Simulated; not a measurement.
# C_S (−1) in a 54-atom cell of ZnS (F-43m), part 2 of 2

One charge state (−1) of a substitutional impurity in ZnS (F-43m), run in a cell of 54 host atoms with 1 S taken out and 1 C put in.

Plane-wave PAW DFT, r2SCAN; relaxation and single points of a defect supercell at fixed charge in a uniform background.

So far: The starting structure; Relaxation, r2SCAN.

### 3. Levels and charges at this geometry

Level of this step: plane-wave PAW DFT, r2SCAN; single point of a charged defect supercell on the structure relaxed with r2SCAN; PAW set soft_1.

Defect states can disperse in a cell of this size, so the energy is taken again at a 2×2×2 shifted mesh, on the relaxed structure. This run also reports how far each state near the gap is spread, and the spin density at the nuclei.

The sampling is now a 2×2×2 shifted mesh.

The input, qm1_M1.point/input.yaml:

```yaml
crystal:
  checkpoint: "../qm1_M1.relax.run"
  host: checkpoint
total_charge: -1
basis:
  ecutwfc: 500
  xc_grid: 2
hamiltonian:
  xc: r2scan
  pseudopotentials: { kind: paw, paw: { folder: soft_1 } }
kpoints:
  mp_grid: { grid: [2, 2, 2], shift: [0.5, 0.5, 0.5] }
magnetization:
  spin_polarized: true
  initial_magnetization: 1
  spin_locking: { lock_magnetization: hard }
scf:
  occupations: { method: fermi_dirac, width: 0.01 }
  max_iter: 60
output:
  forces: true
  eigenvalues: true
  charged_corrections:
    epsilon: 6.09
    static_epsilon: 9.21
    defect_position: [0.25, 0.583333, 0.583333]
  eigenstates: { localisation: true }
  populations: true
  efg: {}
checkpoint:
  read: "../qm1_M1.relax.run"
  write: "../qm1_M1.point.run"
  compress: false
  write_wavefunctions: false
  write_every: 100000
```

Started as:

```
> dft run input.yaml --threads 4 --pin off --max-ram 15073MiB --backend cpu --events-out ev --progress --plain --runs-dir out
```

Numbers of over 12 decimals in the logs are rounded to 6 here.

The program printed:

```text
[...]
crystal.checkpoint: the structure is that of <dir>, a `relax` run, at its step 10: its result, under r2scan at a charge of -1 e; 54 atoms read, 0 with a starting moment; crystal.structure_sha256 for this input is
[...]
Crystal: 54 atoms, lattice volume = 1057.178 Å³
Basis set: ecut = 500 eV, 26813 PW (Γ), exchange–correlation on 180×180×180 points (8 copies of the dense FFT grid, shifted against one another)
Bands: 297, of which v1, the nominal top of the filled ones, is band 243 counted from 1 (242 counted from 0)
Symmetry: 1 space group operations
[...]
k-points: 4 of 8 (time reversal used)
[...]
Stability of the state it starts from, as read at its close in the collinear treatment: not read, because the mixer in use, unlike msr1, does not test its closes by its own steps (another_mixer); its run was given moments
Starting moments: Σ|m| = 1 μB on 54 of 54 sites; this step starts from the density that it was given
[...]
SCF iter  12: F=-113636.787656 eV  HF=-113636.787656 eV  |F-HF|=6.81e-9  |Δ(HF+E_count)|=  7.13e-10  Δρ=8.10e-7 (↑7.62e-7 ↓8.10e-7)  dr2=1.93e-8  dr2_τ=9.27e-11  dr2_m=5.15e-10  M=1.000 μB ∫|m|=1.126 μB  ethr=1.14e-11  ⟨swp⟩=4.0  Hψ=7815  notcnv=0
SCF 1 converged in 12 iterations: F = -113636.787656 eV  dr2 = 1.93e-8
[...]
this state was not tested for a lower state beside it, because the mixer in use, unlike msr1, does not test its closes by its own steps (another_mixer; see scf.mixing.algorithm and scf.lower_state_search)
SCF converged after 12 iterations
Magnetization: 1.0000 μB (243.0000 up, 242.0000 down)
Absolute magnetization: 1.1326 μB (∫|ρ↑−ρ↓|, with the PAW one-centre terms)
[...]
Per-site moments (μB) at R_I (Å): [(2.449336924851415e-6, 0.960397), (0.00211453, 0.962188), (-9.513405640675176e-5, 0.961927), [... 51 left out ...]
Free energy (F): -113636.787656 eV
[...]
Internal energy: -113636.787656 eV  (E = F + TS)
E sigma→0 (E₀):  -113636.787656 eV
Fermi energy:    6.090644 (↑ 7.154890, ↓ 6.090644) eV
[...]
--- Forces (eV/Å), atoms counted from 1 ---
  atom   1  Zn     0.02599462     0.02676676     0.02395368
  atom   2  S     -0.00009900    -0.01732106    -0.01012460
  [... 3 atoms left out ...]
  atom   6  S     -0.03903897    -0.02472421    -0.01386154
  [... 1 atom left out ...]
  atom   8  S     -0.00389275    -0.02666764    -0.04697624
  [... 1 atom left out ...]
  atom  10  C     -0.17566847     0.05236881    -0.16787953
  [... 3 atoms left out ...]
  atom  14  S     -0.03868831     0.00837496    -0.03148564
  [... 2 atoms left out ...]
  atom  17  Zn     0.12475737     0.01060846     0.00693966
  [... 4 atoms left out ...]
  atom  22  S     -0.01805886    -0.01634460    -0.03422861
  [... 6 atoms left out ...]
  atom  29  Zn     0.06046394     0.01182505     0.05627338
  [... 3 atoms left out ...]
  atom  33  Zn     0.00521344     0.01136950     0.11723099
  [... 1 atom left out ...]
  atom  35  Zn     0.12570535     0.00595125     0.11515819
  [... 16 atoms left out ...]
  atom  52  S     -0.03028956     0.00260805    -0.03642932
  [... 2 atoms left out ...]
  max |Σ_I F_I| component: 1.20e-3 eV/Å
--- PAW observables at the nuclei: V_zz in 10²¹ V/m², potentials from the cell's mean, atoms counted from 1 ---
  [... 10 lines on atoms farther from the defect left out ...]
  atom   6  S  V_zz =    -1.668497   η = 0.8402   by run symmetry: allowed
            electrostatic potential = -1632.632778 V   contact ρ = 19866.405949 e/Å³   contact ρ_s (e/Å³): all electrons +0.167628, valence +0.158687
  [... 2 lines on atoms farther from the defect left out ...]
  atom   8  S  V_zz =    -1.371527   η = 0.7651   by run symmetry: allowed
[...]
atom  10  C  V_zz =    +4.048465   η = 0.0178   by run symmetry: allowed
[...]
atom  14  S  V_zz =    -1.617356   η = 0.8320   by run symmetry: allowed
[...]
atom  17  Zn V_zz =    -7.941090   η = 0.3271   by run symmetry: allowed
[...]
atom  22  S  V_zz =    -1.657281   η = 0.8387   by run symmetry: allowed
[...]
atom  29  Zn V_zz =    -6.519085   η = 0.3986   by run symmetry: allowed
[...]
atom  33  Zn V_zz =    -7.848247   η = 0.3308   by run symmetry: allowed
[...]
atom  35  Zn V_zz =    -8.713718   η = 0.1516   by run symmetry: allowed
[...]
atom  52  S  V_zz =    -1.609710   η = 0.8167   by run symmetry: allowed
[...]
--- Charged-cell corrections in eV (Makov–Payne, q = -1.000 e, ε = 6.090 of the electrons, 9.210 with the ions) ---
[...]
E_corr1          = +0.335193  (monopole, q²α_M/2εL)
  F Makov-Payne    = n/a  (the rows are of the electrons' constant alone; dft place-levels tells what screens the charge)
[...]
--- Band table (eV; the first three rows and the last of 8) ---
[...]
[... further k-points left out ...]
--- Löwdin populations: 54 sites ---
  site symbol       q [e]    m [muB]
     0     Zn     10.6800     0.0000
     1      S      7.1415     0.0027
  [... 3 atoms left out ...]
     5      S      7.1342     0.0329
  [... 1 atom left out ...]
     7      S      7.1373     0.0187
  [... 1 atom left out ...]
     9      C      5.7213     0.7365
  [... 3 atoms left out ...]
    13      S      7.1336     0.0349
  [... 2 atoms left out ...]
    16     Zn     10.6892     0.0069
  [... 4 atoms left out ...]
    21      S      7.1343     0.0324
  [... 6 atoms left out ...]
    28     Zn     10.6929     0.0123
  [... 3 atoms left out ...]
    32     Zn     10.6892     0.0072
  [... 1 atom left out ...]
    34     Zn     10.6877     0.0039
  [... 16 atoms left out ...]
    51      S      7.1337     0.0345
  [... 2 atoms left out ...]
  spilling = 0.010621 (of n_electrons = 485.000000)
```

The job ended after 8.1 min (4 threads of Arm Neoverse V1, shared host; peak memory 8.1 GiB; 30 min of CPU time).

Under r2SCAN at a 2×2×2 shifted mesh the largest force component on this structure is 0.18 eV/Å, so it isn't at rest in these settings.

States next to the filling edge at the first k-point, on the run's own zero (eigenstates.tsv). The participation number counts the atoms that a state is spread over, of 54; bands count from 0.

| spin | band | energy (eV) | occupation | participation | largest share on | share |
| --- | --- | --- | --- | --- | --- | --- |
| down | 236 | 4.948 | 1.00 | 33.4 | S48 | 0.06 |
| down | 237 | 4.958 | 1.00 | 31.7 | S12 | 0.05 |
| down | 238 | 5.223 | 1.00 | 33.6 | C10 | 0.06 |
| down | 239 | 5.264 | 1.00 | 35.5 | S50 | 0.04 |
| down | 240 | 5.552 | 1.00 | 8.2 | C10 | 0.30 |
| down | 241 | 5.799 | 1.00 | 9.4 | C10 | 0.28 |
| down | 242 | 6.732 | 0.00 | 5.1 | C10 | 0.41 |
| down | 243 | 8.640 | 0.00 | 52.9 | Zn1 | 0.02 |
| down | 244 | 9.363 | 0.00 | 50.1 | Zn39 | 0.03 |
| down | 245 | 9.532 | 0.00 | 48.7 | Zn19 | 0.04 |
| down | 246 | 9.635 | 0.00 | 48.5 | Zn29 | 0.04 |
| up | 237 | 4.943 | 1.00 | 32.2 | S36 | 0.05 |
| up | 238 | 5.158 | 1.00 | 29.3 | C10 | 0.10 |
| up | 239 | 5.197 | 1.00 | 31.8 | C10 | 0.08 |
| up | 240 | 5.347 | 1.00 | 8.0 | C10 | 0.30 |
| up | 241 | 5.631 | 1.00 | 12.9 | C10 | 0.22 |
| up | 242 | 5.697 | 1.00 | 11.3 | C10 | 0.24 |
| up | 243 | 8.613 | 0.00 | 53.2 | Zn1 | 0.02 |
| up | 244 | 9.355 | 0.00 | 50.9 | Zn39 | 0.03 |
| up | 245 | 9.513 | 0.00 | 50.3 | Zn9 | 0.03 |
| up | 246 | 9.633 | 0.00 | 48.3 | Zn29 | 0.04 |
| up | 247 | 9.696 | 0.00 | 50.3 | Zn23 | 0.03 |

Under r2SCAN at the first k-point of a 2×2×2 shifted mesh, the highest filled state is spin down, spread over 9 of 54 atoms, and the lowest empty one, 0.93 eV above it, is spin down, spread over 5 of 54 atoms.

Löwdin populations of the atoms near the centre, and their excess over far atoms of the same element, which can also hold differences between inequivalent host sites (the log counts sites from 0):

| atom | distance from the centre (Å) | electrons | excess |
| --- | --- | --- | --- |
| C10 | 0.05 | 5.721 | - |
| Zn29 | 1.99 | 10.693 | 0.012 |
| Zn17 | 2.00 | 10.689 | 0.008 |
| Zn33 | 2.00 | 10.689 | 0.008 |
| Zn35 | 2.02 | 10.688 | 0.007 |
| S6 | 3.73 | 7.134 | -0.010 |
| S22 | 3.73 | 7.134 | -0.010 |
| S14 | 3.74 | 7.134 | -0.011 |

The largest moments in the atoms' spheres: C10 0.38, Zn29 0.03, S14 0.02, S52 0.02, Zn33 0.02, Zn17 0.02 μB.

Isotropic hyperfine couplings from the contact spin densities (Fermi contact term with core polarisation, no dipolar part), the largest:

| atom | isotope | distance from the centre (Å) | contact spin density (e/Å³) | A (MHz) |
| --- | --- | --- | --- | --- |
| C10 | 13C | 0.05 | 0.501 | 83.4 |
| Zn29 | 67Zn | 1.99 | 1.69 | 70.2 |
| Zn33 | 67Zn | 2.00 | 0.919 | 38.1 |
| Zn17 | 67Zn | 2.00 | 0.863 | 35.8 |
| Zn35 | 67Zn | 2.02 | 0.341 | 14.2 |
| S14 | 33S | 3.74 | 0.196 | 10.0 |
| S52 | 33S | 3.74 | 0.193 | 9.8 |
| S6 | 33S | 3.73 | 0.168 | 8.5 |
| S22 | 33S | 3.73 | 0.164 | 8.3 |
| S12 | 33S | 3.77 | 0.115 | 5.9 |

From the caveats of place-levels on the r2SCAN run of this state at a 2×2×2 shifted mesh, each cut to its opening words:

- charge −1 (1 μB): it parts from the run at its places by a charge that spreads by about 2.4 Å along one vector (1.6 Å or more is wide), by its potential at epsilon 6.09, taken [...]
- charge −1 (1 μB): flagged: stability check not made

### 4. Outcome

```
charge                                                                 : −1
total moment                                                           : 1.00 μB, locked in the input
energy gained in the first finished relaxation of this state as set up : 2.38 eV, from the randomly displaced start
largest displacement from the ideal sites                              : 0.40 Å
neighbours of C10                                                      : Zn 1.98, Zn 2.00, Zn 2.00, Zn 2.03, S 3.72, S 3.72, S 3.75, S 3.75, S 3.76, S 3.76, S 3.77, S 3.77 Å
correction by place-levels, image charge and alignment (r2SCAN)        : 0.31 eV
move of C10 off its site                                               : 0.05 Å
highest filled state at the first k-point                              : spin down, spread over 9 of 54 atoms
lowest empty state at the first k-point                                : 0.93 eV above it, spin down, spread over 5 of 54 atoms
largest moment in an atom's sphere                                     : 0.38 μB on C10
```

At charge −1 the cell relaxes by 2.38 eV from its start (a figure that depends in part on that start) in its first finished relaxation; after the last one (r2SCAN) atoms stand up to 0.40 Å from the ideal sites; at the first k-point the highest filled state is spread over 9 of 54 atoms and the lowest empty one lies 0.93 eV above it. place-levels (r2SCAN) holds charge −1 at 1 μB, and puts (0/−1) at 0.45 eV and (−1/−2) at 1.44 eV above the valence top, with a gap of 2.70 eV. The energy fell by 2.379 eV from the randomly displaced start; against the sites as typed, Zn29 ends farthest off, by 0.40 Å, once the mean shift is taken out. Against a neutral run at the same places, place-levels reads the difference in charge as wide (2.37 Å where it is widest against the cell, wide from 1.62 Å); the carrier so read can be that of either run. Keep in mind: r2SCAN makes the gap too small and tends to spread out bound carriers; force components of up to 0.18 eV/Å remain in a run at the final settings.

[Logs are printed without paths, hosts, clocks, repeated set-up lines and the standing remarks that a program may print on its own settings, such as how far it seeks lower states.]

[Hosts, paths, dates, database ids (printed as entryN), source tags and the programs' standing remarks are cut or masked in the printed files.]

[A defect's name tells the site on which it was built; relaxed atoms can leave that site.]

[For some hosts the program warned that the k-mesh of the response run may be too coarse for force constants and the static dielectric constant; such warnings are not shown here.]
